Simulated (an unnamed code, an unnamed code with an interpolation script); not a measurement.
An input for the unnamed code (Ba2NaReO6 (Fm-3m)):

```yaml
crystal:
  lattice:
    - [0.0, 4.139, 4.139]
    - [4.139, 0.0, 4.139]
    - [4.139, 4.139, 0.0]
  atoms:
    - { symbol: Na, position: [0.5, 0.5, 0.5] }
    - { symbol: Ba, position: [0.25, 0.25, 0.25] }
    - { symbol: Ba, position: [0.75, 0.75, 0.75] }
    - { symbol: Re, position: [0.0, 0.0, 0.0] }
    - { symbol: O, position: [0.776, 0.224, 0.224] }
    - { symbol: O, position: [0.224, 0.776, 0.224] }
    - { symbol: O, position: [0.224, 0.776, 0.776] }
    - { symbol: O, position: [0.776, 0.224, 0.776] }
    - { symbol: O, position: [0.224, 0.224, 0.776] }
    - { symbol: O, position: [0.776, 0.776, 0.224] }
kpoints:
  mp_grid: { grid: [4, 4, 4] }
  band_path:
    path:
      - [[0.0, 0.0, 0.0], [0.5, 0.0, 0.5], [0.625, 0.25, 0.625]]
      - [[0.375, 0.375, 0.75], [0.0, 0.0, 0.0], [0.5, 0.5, 0.5], [0.5, 0.25, 0.75], [0.5, 0.0, 0.5]]
    npoints: 10
hamiltonian:
  xc: lda
  pseudopotentials: { kind: paw_fr, paw: { folder: soft_1 }, xc_functional: pbe }
scf:
  occupations: { method: fermi_dirac, width: 0.02 }
  n_extra_bands: 14
magnetization:
  noncollinear: true
  spin_orbit: true
output:
  eigenvalues: true
```

```sh
dft run input.yaml --threads 8 --pin off --max-ram 18432MiB --backend cpu --events-out ev --progress --plain --runs-dir out
```

**Question.** Estimate wall time and host memory on 8 threads of AMD EPYC 7B13 (Zen 3), shared host.

It took 19 s; on shared hardware allow 9.6 s to 39 s. Peak host memory was 2.2 GiB. The sizes that set the cost: 2733 plane waves a state, 8 irreducible k points and 10 SCF cycles.

[Paths, hosts, dates, memory and timing lines, banners, echoed tables and standing remarks are left out of the program output.]

[Logs are printed without paths, hosts, clocks, repeated set-up lines and the standing remarks that a program may print on its own settings, such as how far it seeks lower states.]

[Runs of the session that timed out or met a known fault of the program may be left out.]

[Hosts, paths, dates, database ids (printed as entryN), source tags and the programs' standing remarks are cut or masked in the printed files.]
